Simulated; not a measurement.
# V_K-H in K2TiF6 (P-3m1), charge +1, part 2 of 2

Aim: the structure, spin and electronic states of V_K-H in K2TiF6 (P-3m1) with charge +1. The model is a cell of 54 host atoms with 1 K taken out and 1 H put in.

Plane-wave PAW DFT, PBEsol; relaxation and single points of a defect supercell at fixed charge in a uniform background.

So far: The structure; Geometry, PBEsol.

### Step 2. Geometry, PBEsol (continued)

Level of this step: plane-wave PAW DFT, PBEsol; relaxation of all atoms of a defect supercell at fixed charge in a uniform background.

Relaxation path:

| step | energy less that of the first step (eV) | largest force component (eV/Å) |
| --- | --- | --- |
| 1 | 0.0000 | 2.4955 |
| 2 | -0.8497 | 1.5203 |
| 3 | -1.1497 | 0.8546 |
| 4 | -1.3583 | 0.8649 |
| 5 | -1.5056 | 0.5627 |
| 6 | -1.5766 | 1.3465 |
| 7 | -1.6704 | 0.3170 |
| 8 | -1.7367 | 0.2769 |
| 9 | -1.8342 | 0.4188 |
| 10 | -1.9273 | 0.7496 |
| 11 | -1.9543 | 0.2979 |
| 12 | -1.9693 | 0.3689 |
| 13 | -1.9835 | 0.1089 |
| 14 | -1.9854 | 0.0224 |
| 15 | -1.9856 | 0.0160 |

The atoms that moved most (Å, from the sites as typed, ahead of the random displacement, the mean shift of all atoms taken out):

```
atom      dx      dy      dz  length
 H54   1.145  -0.101  -0.571   1.283
 F41   0.152  -0.036  -0.362   0.394
 F47  -0.235  -0.202   0.201   0.369
 K30   0.211  -0.135  -0.152   0.293
 F23  -0.075   0.126  -0.239   0.280
 F49   0.019  -0.217  -0.138   0.258
 F12  -0.101   0.162   0.132   0.232
 F21  -0.107   0.056  -0.171   0.210
```

The largest force component ends at 0.0160 eV/Å, within the tolerance of 0.02 eV/Å. The energy fell by 1.99 eV, counted from the randomly displaced start.

Neighbours of the ideal centre at the end:

| atom | distance (Å) |
| --- | --- |
| H54 | 2.353 |
| F47 | 2.641 |
| F41 | 2.644 |
| F37 | 2.927 |
| F50 | 2.936 |
| F51 | 2.946 |
| F44 | 2.948 |
| F46 | 3.011 |
| F52 | 3.019 |
| F18 | 3.035 |
| F11 | 3.065 |

Neighbours of the added atoms: H54: F41 1.13, F47 1.16, F49 2.45 Å.

Among the atoms that came to bonding distance: F47–H54 1.16 Å (from 2.62).

### Step 3. Single point on the relaxed structure

Defect states can disperse in a cell of this size, so the energy is taken again at a 2×2×2 shifted mesh, on the relaxed structure. This run also reports how far each state near the gap is spread, and the spin density at the nuclei.

The sampling is now a 2×2×2 shifted mesh.

Contents of qp1_M1.point/input.yaml:

```yaml
crystal:
  checkpoint: "../qp1_M1.relax_smeared.run"
  host: checkpoint
total_charge: 1
basis:
  ecutwfc: 420
  xc_grid: 2
hamiltonian:
  xc: pbesol
kpoints:
  mp_grid: { grid: [2, 2, 2], shift: [0.5, 0.5, 0.5] }
magnetization:
  spin_polarized: true
  initial_magnetization: 1
  spin_locking: { lock_magnetization: hard }
scf:
  occupations: { method: fermi_dirac, width: 0.01 }
  max_iter: 80
output:
  forces: true
  eigenvalues: true
  charged_corrections:
    epsilon: [2.35, 2.35, 2.3]
    static_epsilon: [9.46, 9.46, 10.69]
    defect_position: [0.666667, 0.666667, 0.650094]
  eigenstates: { localisation: true }
  populations: true
  efg: {}
checkpoint:
  read: "../qp1_M1.relax_smeared.run"
  write: "../qp1_M1.point.run"
  compress: false
  write_wavefunctions: false
  write_every: 100000
```

The run is started by

```bash
dft run input.yaml --threads 4 --pin off --max-ram 7536MiB --backend cpu --events-out ev --progress --plain --runs-dir out
```

Numbers of over 12 decimals in the logs are rounded to 6 here.

Output:

```text
[...]
crystal.checkpoint: the structure is that of <dir>, a `relax` run, at its step 15: its result, under pbesol at a charge of 1 e; 54 atoms read, 0 with a starting moment; crystal.structure_sha256 for this input is
[...]
Crystal: 54 atoms, lattice volume = 785.695 Å³
Basis set: ecut = 420 eV, 15427 PW (Γ), exchange–correlation on 144×144×128 points (8 copies of the dense FFT grid, shifted against one another)
Bands: 266, of which v1, the nominal top of the filled ones, is band 212 counted from 1 (211 counted from 0)
Symmetry: 1 space group operations
[...]
k-points: 4 of 8 (time reversal used)
[...]
Stability of the state it starts from, as read at its close in the collinear treatment: not read negative (Ritz values of 1 − χ₀K, real part plus size of imaginary part, from 1.1 to 1.2, by its mixing steps under no symmetry); [...]
Starting moments: Σ|m| = 1 μB on 54 of 54 sites; this step starts from the density that it was given
[...]
iter 1 solved again at ethr=1.49e-6 eV; its pass at ethr=3.10e-3 eV (dr2=6.32e-3 eV) is discarded
[...]
SCF iter  26: F=-60425.564101 eV  HF=-60425.564101 eV  |F-HF|=2.58e-9  |Δ(HF+E_count)|=  4.66e-10  Δρ=3.14e-7 (↑1.20e-7 ↓3.14e-7)  dr2=3.39e-9  dr2_m=1.65e-10  M=1.000 μB ∫|m|=1.139 μB  ethr=1.84e-12  ⟨swp⟩=2.0  Hψ=3259  notcnv=0
SCF 1 converged in 26 iterations: F = -60425.564101 eV  dr2 = 3.39e-9
[...]
SCF converged after 26 iterations
[...]
Magnetization: 1.0000 μB (212.0000 up, 211.0000 down)
Absolute magnetization: 1.1387 μB (∫|ρ↑−ρ↓|, with the PAW one-centre terms)
[...]
Per-site moments (μB) at R_I (Å): [(-0.000222088, 1.130936), (-0.000248542, 1.128486), (-0.000228941, 1.143267), [... 51 left out ...]
Free energy (F): -60425.564101 eV
[...]
Internal energy: -60425.551548 eV  (E = F + TS)
E sigma→0 (E₀):  -60425.557825 eV
Entropy (-TS):   -0.012553 eV (-0.232 meV/atom)
Fermi energy:    1.218158 (↑ 3.615089, ↓ 1.218152) eV
[...]
--- Forces (eV/Å), atoms counted from 1 ---
  atom   1  K     -0.00049825     0.00390132    -0.00214227
  atom   2  K     -0.00299271    -0.00069800    -0.00226772
  [... 15 atoms left out ...]
  atom  18  F     -0.00532400     0.00927156     0.00880594
  [... 18 atoms left out ...]
  atom  37  F      0.00307966    -0.01072898     0.00394349
  [... 3 atoms left out ...]
  atom  41  F      0.00582627    -0.00008255    -0.00561057
  [... 2 atoms left out ...]
  atom  44  F      0.00204228    -0.00924057     0.00079091
  [... 1 atom left out ...]
  atom  46  F     -0.00304144     0.00277810    -0.00110435
  atom  47  F     -0.00262459     0.00046204     0.00654993
  [... 2 atoms left out ...]
  atom  50  F     -0.00509401     0.00877575    -0.00358731
  atom  51  F     -0.01757622     0.00635325    -0.00312456
  atom  52  F      0.00221000     0.00240608    -0.00032804
  [... 1 atom left out ...]
  atom  54  H     -0.00177585    -0.00184273     0.00714460
  max |Σ_I F_I| component: 2.91e-5 eV/Å
--- PAW observables at the nuclei: V_zz in 10²¹ V/m², potentials from the cell's mean, atoms counted from 1 ---
  [... 34 lines on atoms farther from the defect left out ...]
  atom  18  F  V_zz =    +3.396896   η = 0.1102   by run symmetry: allowed
            electrostatic potential = -734.943866 V   contact ρ = 3110.343839 e/Å³   contact ρ_s (e/Å³): all electrons +0.002770, valence +0.057135
  [... 36 lines on atoms farther from the defect left out ...]
  atom  37  F  V_zz =    +2.648278   η = 0.1863   by run symmetry: allowed
[...]
atom  41  F  V_zz =   +10.819088   η = 0.4071   by run symmetry: allowed
[...]
atom  44  F  V_zz =    +2.359329   η = 0.6167   by run symmetry: allowed
[...]
atom  46  F  V_zz =    +3.303984   η = 0.1370   by run symmetry: allowed
[...]
atom  47  F  V_zz =    +9.581929   η = 0.7058   by run symmetry: allowed
[...]
atom  50  F  V_zz =    +3.454843   η = 0.1456   by run symmetry: allowed
[...]
atom  51  F  V_zz =    +3.188524   η = 0.5085   by run symmetry: allowed
[...]
atom  52  F  V_zz =    +3.144795   η = 0.2416   by run symmetry: allowed
[...]
atom  54  H  V_zz =    +1.015504   η = 0.1053   by run symmetry: allowed
[...]
F Makov-Payne    = n/a  (the rows are of the electrons' constant alone; dft place-levels tells what screens the charge)
[...]
--- Band table (eV; the first three rows and the last of 8) ---
[...]
[... further k-points left out ...]
--- Löwdin populations: 54 sites ---
  site symbol       q [e]    m [muB]
     0      K      8.1725    -0.0006
     1      K      8.1728    -0.0006
  [... 15 atoms left out ...]
    17      F      7.4502     0.0323
  [... 18 atoms left out ...]
    36      F      7.4565     0.0255
  [... 3 atoms left out ...]
    40      F      7.4507     0.0001
  [... 2 atoms left out ...]
    43      F      7.4499     0.0468
  [... 1 atom left out ...]
    45      F      7.4529     0.0302
    46      F      7.4488     0.0001
  [... 2 atoms left out ...]
    49      F      7.4561     0.0283
    50      F      7.4383     0.0363
    51      F      7.4434     0.0357
  [... 1 atom left out ...]
    53      H      0.5633    -0.0000
  spilling = 0.002877 (of n_electrons = 423.000000)
```

Run time: 4.2 min. Hardware: 4 threads of Arm Neoverse V1, shared host; peak memory 4.2 GiB; 16 min of CPU time.

The column dr2 measures how far the density is from self-consistency, as an energy; F and HF (Harris–Foulkes) agree once it is small.

Under PBEsol at a 2×2×2 shifted mesh the largest force component on this structure is 0.04 eV/Å.

From eigenstates.tsv, first k-point; energies on the run's zero. The participation number counts the atoms that a state is spread over, of 54; bands count from 0.

```
spin  band  energy (eV)  occupation  participation  largest share on  share
down   205        1.090        1.00           20.9               F16   0.08
down   206        1.153        1.00           21.4               F16   0.10
down   207        1.162        1.00           19.1               F40   0.09
down   208        1.181        0.98           17.4               F13   0.11
down   209        1.187        0.96           24.9               F16   0.06
down   210        1.192        0.94           20.1               F25   0.11
down   211        1.245        0.06           19.8               F13   0.10
down   212        6.097        0.00            2.1               Ti9   0.68
down   213        6.127        0.00            3.2               Ti9   0.48
down   214        6.145        0.00            1.9              Ti35   0.71
down   215        6.174        0.00            3.6              Ti35   0.41
  up   206        1.052        1.00           15.8               F16   0.14
  up   207        1.078        1.00           17.0               F16   0.15
  up   208        1.082        1.00           25.5               F10   0.06
  up   209        1.104        1.00           24.6               F10   0.08
  up   210        1.113        1.00           23.6               F42   0.08
  up   211        1.136        1.00           17.6               F22   0.10
  up   212        6.097        0.00            2.1               Ti9   0.68
  up   213        6.128        0.00            3.2               Ti9   0.48
  up   214        6.145        0.00            1.9              Ti35   0.71
  up   215        6.174        0.00            3.6              Ti35   0.41
  up   216        6.226        0.00            2.3               Ti9   0.64
```

Valence electrons by atom (Löwdin), nearest atoms first, with the excess over far atoms of the same element, which can also hold differences between inequivalent host sites (the log counts sites from 0):

```csv
atom,distance from the centre (Å),electrons,excess
H54,2.35,0.563,-
F47,2.64,7.449,-0.019
F41,2.64,7.451,-0.017
F37,2.93,7.456,-0.012
F50,2.94,7.456,-0.012
F51,2.95,7.438,-0.030
F44,2.95,7.450,-0.018
F46,3.01,7.453,-0.015
```

The largest moments in the atoms' spheres: F13 0.10, F14 0.08, F45 0.07, F48 0.06, F10 0.06, F16 0.05 μB.

Contact couplings A = (2/3) μ0 ge μB gN μN ρs / (2S h), for each element's most abundant magnetic isotope:

```
atom  isotope  distance from the centre (Å)  contact spin density (e/Å³)  A (MHz)
 F13      19F                          4.94                       0.0172     10.8
 F14      19F                          5.00                       0.0147      9.2
 F45      19F                          4.85                       0.0118      7.4
 F48      19F                          4.95                      0.00969      6.0
 F10      19F                          4.94                      0.00900      5.6
 F16      19F                          4.99                      0.00749      4.7
 F24      19F                          5.28                      0.00709      4.4
 F25      19F                          5.27                      0.00634      4.0
 F26      19F                          5.28                      0.00591      3.7
 F44      19F                          2.95                      0.00574      3.6
```

### Step 4. One more run at this charge

The first relaxation is repeated from undisplaced atoms, with a change in its input.

Contents of qp1_M1.try0/input.yaml:

```yaml
crystal:
  lattice:
    - [8.56710139, 4.94621829, 0.0]
    - [-8.56710139, 4.94621829, 0.0]
    - [0.0, 0.0, 9.27079575]
  atoms:
    - { symbol: K, position: [0.0, 0.66666667, 0.34990606] }
    - { symbol: K, position: [0.33333333, 0.33333333, 0.34990606] }
[... 12 atom lines left out ...]
    - { symbol: F, position: [0.66666667, 0.49040457, 0.38727706] }
[... 2 atom lines left out ...]
    - { symbol: F, position: [0.84292877, 0.84292877, 0.38727706] }
[... 18 atom lines left out ...]
    - { symbol: F, position: [0.49040457, 0.66666667, 0.88727706] }
[... 3 atom lines left out ...]
    - { symbol: F, position: [0.66666667, 0.49040457, 0.88727706] }
[... 2 atom lines left out ...]
    - { symbol: F, position: [0.84292877, 0.84292877, 0.88727706] }
[... 1 atom line left out ...]
    - { symbol: F, position: [0.49040457, 0.8237379, 0.61272294] }
    - { symbol: F, position: [0.8237379, 0.49040457, 0.61272294] }
[... 1 atom line left out ...]
    - { symbol: F, position: [0.50959543, 0.33333333, 0.61272294] }
    - { symbol: F, position: [0.84292877, 0.0, 0.61272294] }
    - { symbol: F, position: [0.0, 0.84292877, 0.61272294] }
    - { symbol: F, position: [0.33333333, 0.50959543, 0.61272294] }
[... 1 atom line left out ...]
    - { symbol: H, position: [0.666667, 0.555108, 0.801016] }
  host:
    repeats: [1, 1, 2]
    atoms:
      - { symbol: K, position: [0.0, 0.66666667, 0.69981213] }
      - { symbol: K, position: [0.33333333, 0.33333333, 0.69981213] }
      # ... 25 more atoms of the perfect host
total_charge: 1
basis:
  ecutwfc: 420
  xc_grid: 2
hamiltonian:
  xc: pbesol
kpoints:
  mp_grid: { grid: [1, 1, 1], shift: [0.25, 0.25, 0.25] }
magnetization:
  spin_polarized: true
  initial_magnetization: 1
  spin_locking: { lock_magnetization: hard }
scf:
  occupations: { method: fermi_dirac, width: 0.01 }
  max_iter: 80
output:
  forces: true
  charged_corrections:
    epsilon: [2.35, 2.35, 2.3]
    static_epsilon: [9.46, 9.46, 10.69]
    defect_position: [0.666667, 0.666667, 0.650094]
relax:
  f_tol: 0.02
  max_steps: 40
  escape_saddle: false
```

Output:

```text
[...]
Warning: the atoms were moved onto the symmetric positions of the space group found under crystal.symmetry.tolerance 1.0e-5 (fractional; [...]
[...]
Crystal: 54 atoms, lattice volume = 785.695 Å³
Basis set: ecut = 420 eV, 15427 PW (Γ), exchange–correlation on 144×144×128 points (8 copies of the dense FFT grid, shifted against one another)
Bands: 266, of which v1, the nominal top of the filled ones, is band 212 counted from 1 (211 counted from 0)
Symmetry: 1 space group operations
k-points: 1
[...]
Starting moments: Σ|m| = 1 μB on 54 of 54 sites
[...]
SCF iter   1: F=—  HF=-60455.038807 eV  |F-HF|=—  |Δ(HF+E_count)|=         —  Δρ=6.49e-2 (↑6.31e-2 ↓6.49e-2)  dr2=1.36e2  dr2_m=1.03e-1  M=1.000 μB ∫|m|=1.024 μB  β_m=0.30  ethr=3.10e-3  ⟨swp⟩=5.0  Hψ=2068  notcnv=0  defer=48
[...]
SCF iter  23: F=-60423.810321 eV  HF=-60423.810322 eV  |F-HF|=1.18e-7  |Δ(HF+E_count)|=   3.59e-8  Δρ=3.29e-6 (↑1.13e-6 ↓3.29e-6)  dr2=1.46e-7  dr2_m=1.58e-8  M=1.000 μB ∫|m|=1.146 μB  ethr=1.09e-10  ⟨swp⟩=2.0  Hψ=958  notcnv=0
SCF 1 converged in 23 iterations: F = -60423.810321 eV  dr2 = 1.46e-7
[...]
relax step   1: F+E_penalty+E_count = -60423.81032143 eV  Δ(F+E_penalty+E_count) = +0.000e0 eV  max|allowed force component| = 3.696e0 eV/Å  Δτ_max = 0.0000 Å  (23 SCF iters, dr2 threshold 1.00e-5 eV, accepted)
[...]
relax step   2: F+E_penalty+E_count = -60424.45456228 eV  Δ(F+E_penalty+E_count) = -6.442e-1 eV  max|allowed force component| = 2.055e0 eV/Å  Δτ_max = 0.1982 Å  (12 SCF iters, dr2 threshold 1.00e-4 eV, accepted)
[...]
relax step   5: F+E_penalty+E_count = -60424.97982418 eV  Δ(F+E_penalty+E_count) = -6.481e-2 eV  max|allowed force component| = 1.192e0 eV/Å  Δτ_max = 0.1125 Å  (13 SCF iters, dr2 threshold 9.01e-5 eV, accepted)
[...]
relax step  10: F+E_penalty+E_count = -60425.30855988 eV  Δ(F+E_penalty+E_count) = -1.587e-2 eV  max|allowed force component| = 1.359e-1 eV/Å  Δτ_max = 0.1675 Å  (11 SCF iters, dr2 threshold 9.13e-6 eV, accepted)
[...]
relax step  15: F+E_penalty+E_count = -60425.53934082 eV  Δ(F+E_penalty+E_count) = -1.026e-1 eV  max|allowed force component| = 2.734e-1 eV/Å  Δτ_max = 0.1966 Å  (9 SCF iters, dr2 threshold 1.00e-4 eV, accepted)
[...]
relax step  20: F+E_penalty+E_count = -60425.57779479 eV  Δ(F+E_penalty+E_count) = -5.576e-3 eV  max|allowed force component| = 2.510e-2 eV/Å  Δτ_max = 0.0312 Å  (12 SCF iters, dr2 threshold 9.67e-7 eV, accepted)
[...]
relax step  23: F+E_penalty+E_count = -60425.57849752 eV  Δ(F+E_penalty+E_count) = -3.015e-4 eV  max|allowed force component| = 1.696e-2 eV/Å  Δτ_max = 0.0089 Å  (11 SCF iters, accepted)
NSCF: frozen V_eff on 1 k-points
[...]
SCF converged after 11 iterations
[...]
Magnetization: 1.0000 μB (212.0000 up, 211.0000 down)
Absolute magnetization: 1.1461 μB (∫|ρ↑−ρ↓|, with the PAW one-centre terms)
[...]
Per-site moments (μB) at R_I (Å): [(-0.000288859, 1.128338), (-0.000246069, 1.129807), (-0.000263052, 1.144504), [... 51 left out ...]
Free energy (F): -60425.578498 eV
[...]
Internal energy: -60425.571989 eV  (E = F + TS)
E sigma→0 (E₀):  -60425.575243 eV
Entropy (-TS):   -0.006508 eV (-0.121 meV/atom)
Fermi energy:    1.220857 (↑ 3.615873, ↓ 1.220849) eV
[...]
--- Forces (eV/Å), atoms counted from 1 ---
  atom   1  K      0.00043539    -0.00265444    -0.00064220
  atom   2  K     -0.00007179     0.00050811    -0.00246889
  [... 34 atoms left out ...]
  atom  37  F     -0.00303704     0.00122754     0.00197164
  [... 3 atoms left out ...]
  atom  41  F      0.00049925    -0.00132698    -0.00145641
  [... 2 atoms left out ...]
  atom  44  F     -0.00119715     0.00189024    -0.00161220
  [... 1 atom left out ...]
  atom  46  F     -0.00059715     0.00114631    -0.00130493
  atom  47  F      0.00007510    -0.00054248     0.00322634
  [... 1 atom left out ...]
  atom  49  F      0.00211219     0.00173554     0.00128822
  atom  50  F     -0.00081248    -0.00007298     0.00015929
  atom  51  F     -0.00055891     0.00068093    -0.00093745
  atom  52  F     -0.00123085     0.00019193     0.00076966
  [... 1 atom left out ...]
  atom  54  H      0.00242963     0.00190222    -0.00397348
  max |Σ_I F_I| component: 1.80e-5 eV/Å
[...]
--- Band table (eV) ---
[...]
--- Relaxed structure (23 steps of the walk, 21 accepted, 0 SCFs on fresh bases) ---
  F+E_penalty+E_count = -60425.57849752 eV   max|allowed force component| = 1.696e-2 eV/Å
  atoms:
    - { symbol: K, position: [0.006119, 0.677318, 0.355568] }
    - { symbol: K, position: [0.336118, 0.339902, 0.350146] }
    [... 34 atoms left out ...]
    - { symbol: F, position: [0.484150, 0.666490, 0.902481] }
    [... 3 atoms left out ...]
    - { symbol: F, position: [0.661471, 0.472781, 0.847981] }
    [... 2 atoms left out ...]
    - { symbol: F, position: [0.842957, 0.842604, 0.902591] }
    [... 1 atom left out ...]
    - { symbol: F, position: [0.490890, 0.831140, 0.609973] }
    - { symbol: F, position: [0.844962, 0.487951, 0.597582] }
    [... 1 atom left out ...]
    - { symbol: F, position: [0.543897, 0.360915, 0.634038] }
    - { symbol: F, position: [0.855669, 0.015129, 0.613963] }
    - { symbol: F, position: [0.016213, 0.853049, 0.613299] }
    - { symbol: F, position: [0.324484, 0.507088, 0.619198] }
    [... 1 atom left out ...]
    - { symbol: H, position: [0.610004, 0.421538, 0.739283] }
```

Wall time 16 min (4 threads); peak memory 2.3 GiB.

The change under test: symmetric start. Keys that steer the run, such as step limits, occupations and the start, can differ too, as the input shows.

Relaxation path (22 of 23):

```csv
step,energy less that of the first step (eV),largest force component (eV/Å)
1,0.0000,3.6957
2,-0.6442,2.0546
3,-0.9497,0.9115
4,-1.1047,0.6767
5,-1.1695,1.1923
6,-1.2307,1.0843
7,-1.3245,0.8619
8,-1.4184,0.3465
9,-1.4824,0.2376
10,-1.4982,0.1359
11,-1.5056,0.0681
13,-1.5865,0.4768
14,-1.6264,0.5003
15,-1.7290,0.2734
16,-1.7475,0.4641
17,-1.7613,0.1497
18,-1.7280,0.6300
19,-1.7619,0.0964
20,-1.7675,0.0251
21,-1.7679,0.0206
22,-1.7678,0.0442
23,-1.7682,0.0170
```

Relaxation steps 18, 22 were tried and not accepted.

The atoms that moved most (Å):

```
atom      dx      dy      dz  length
 H54   0.659  -0.941  -0.572   1.283
 F41   0.106  -0.113  -0.364   0.396
 F49   0.058   0.306   0.198   0.369
 K30   0.223  -0.116  -0.154   0.294
 F21  -0.144   0.002  -0.245   0.284
 F47   0.203   0.093  -0.140   0.264
 F17  -0.191   0.009   0.130   0.231
 F23  -0.105   0.068  -0.172   0.213
```

With the change (symmetric start) the relaxation ends 0.002 eV below the first, level with it.

### Step 5. Outcome

- charge: +1
- total moment: 1.00 μB, locked in the input
- energy gained in the first finished relaxation of this state as set up: 1.99 eV, from the start as set up
- largest displacement from the places given at the start: 1.28 Å
- atoms nearest to the centre: H 2.35, F 2.64, F 2.64, F 2.93, F 2.94, F 2.95, F 2.95 Å
- states at the filling edge: filled in part
- largest moment in an atom's sphere: 0.10 μB on F13

In words: At charge +1 the cell relaxes by 1.99 eV from its start (a figure that depends in part on that start) in its first finished relaxation; after the last one (PBEsol) atoms stand up to 1.28 Å from the places given at the start. The energy fell by 1.986 eV from the randomly displaced start; against the sites as typed, H54 ends farthest off, by 1.28 Å, once the mean shift is taken out. Under PBEsol at a 2×2×2 shifted mesh, some levels at the filling edge are filled in part, under a smearing of 0.01 eV. Under PBEsol the spin or a carrier reads as spread out; as far as it is, those hyperfine couplings shrink as the cell grows and aren't those of a centre alone. With the change (symmetric start) the relaxation ends 0.002 eV below the first, level with it. Fixed occupations did not converge here, and a width of 0.01 eV did. Limits: PBEsol makes the gap too small and tends to spread out bound carriers.

[Logs are printed without paths, hosts, clocks, repeated set-up lines and the standing remarks that a program may print on its own settings, such as how far it seeks lower states.]

[Hosts, paths, dates, database ids (printed as entryN), source tags and the programs' standing remarks are cut or masked in the printed files.]

[A defect's name tells the site on which it was built; relaxed atoms can leave that site.]

[For some hosts the program warned that the k-mesh of the response run may be too coarse for force constants and the static dielectric constant; such warnings are not shown here.]
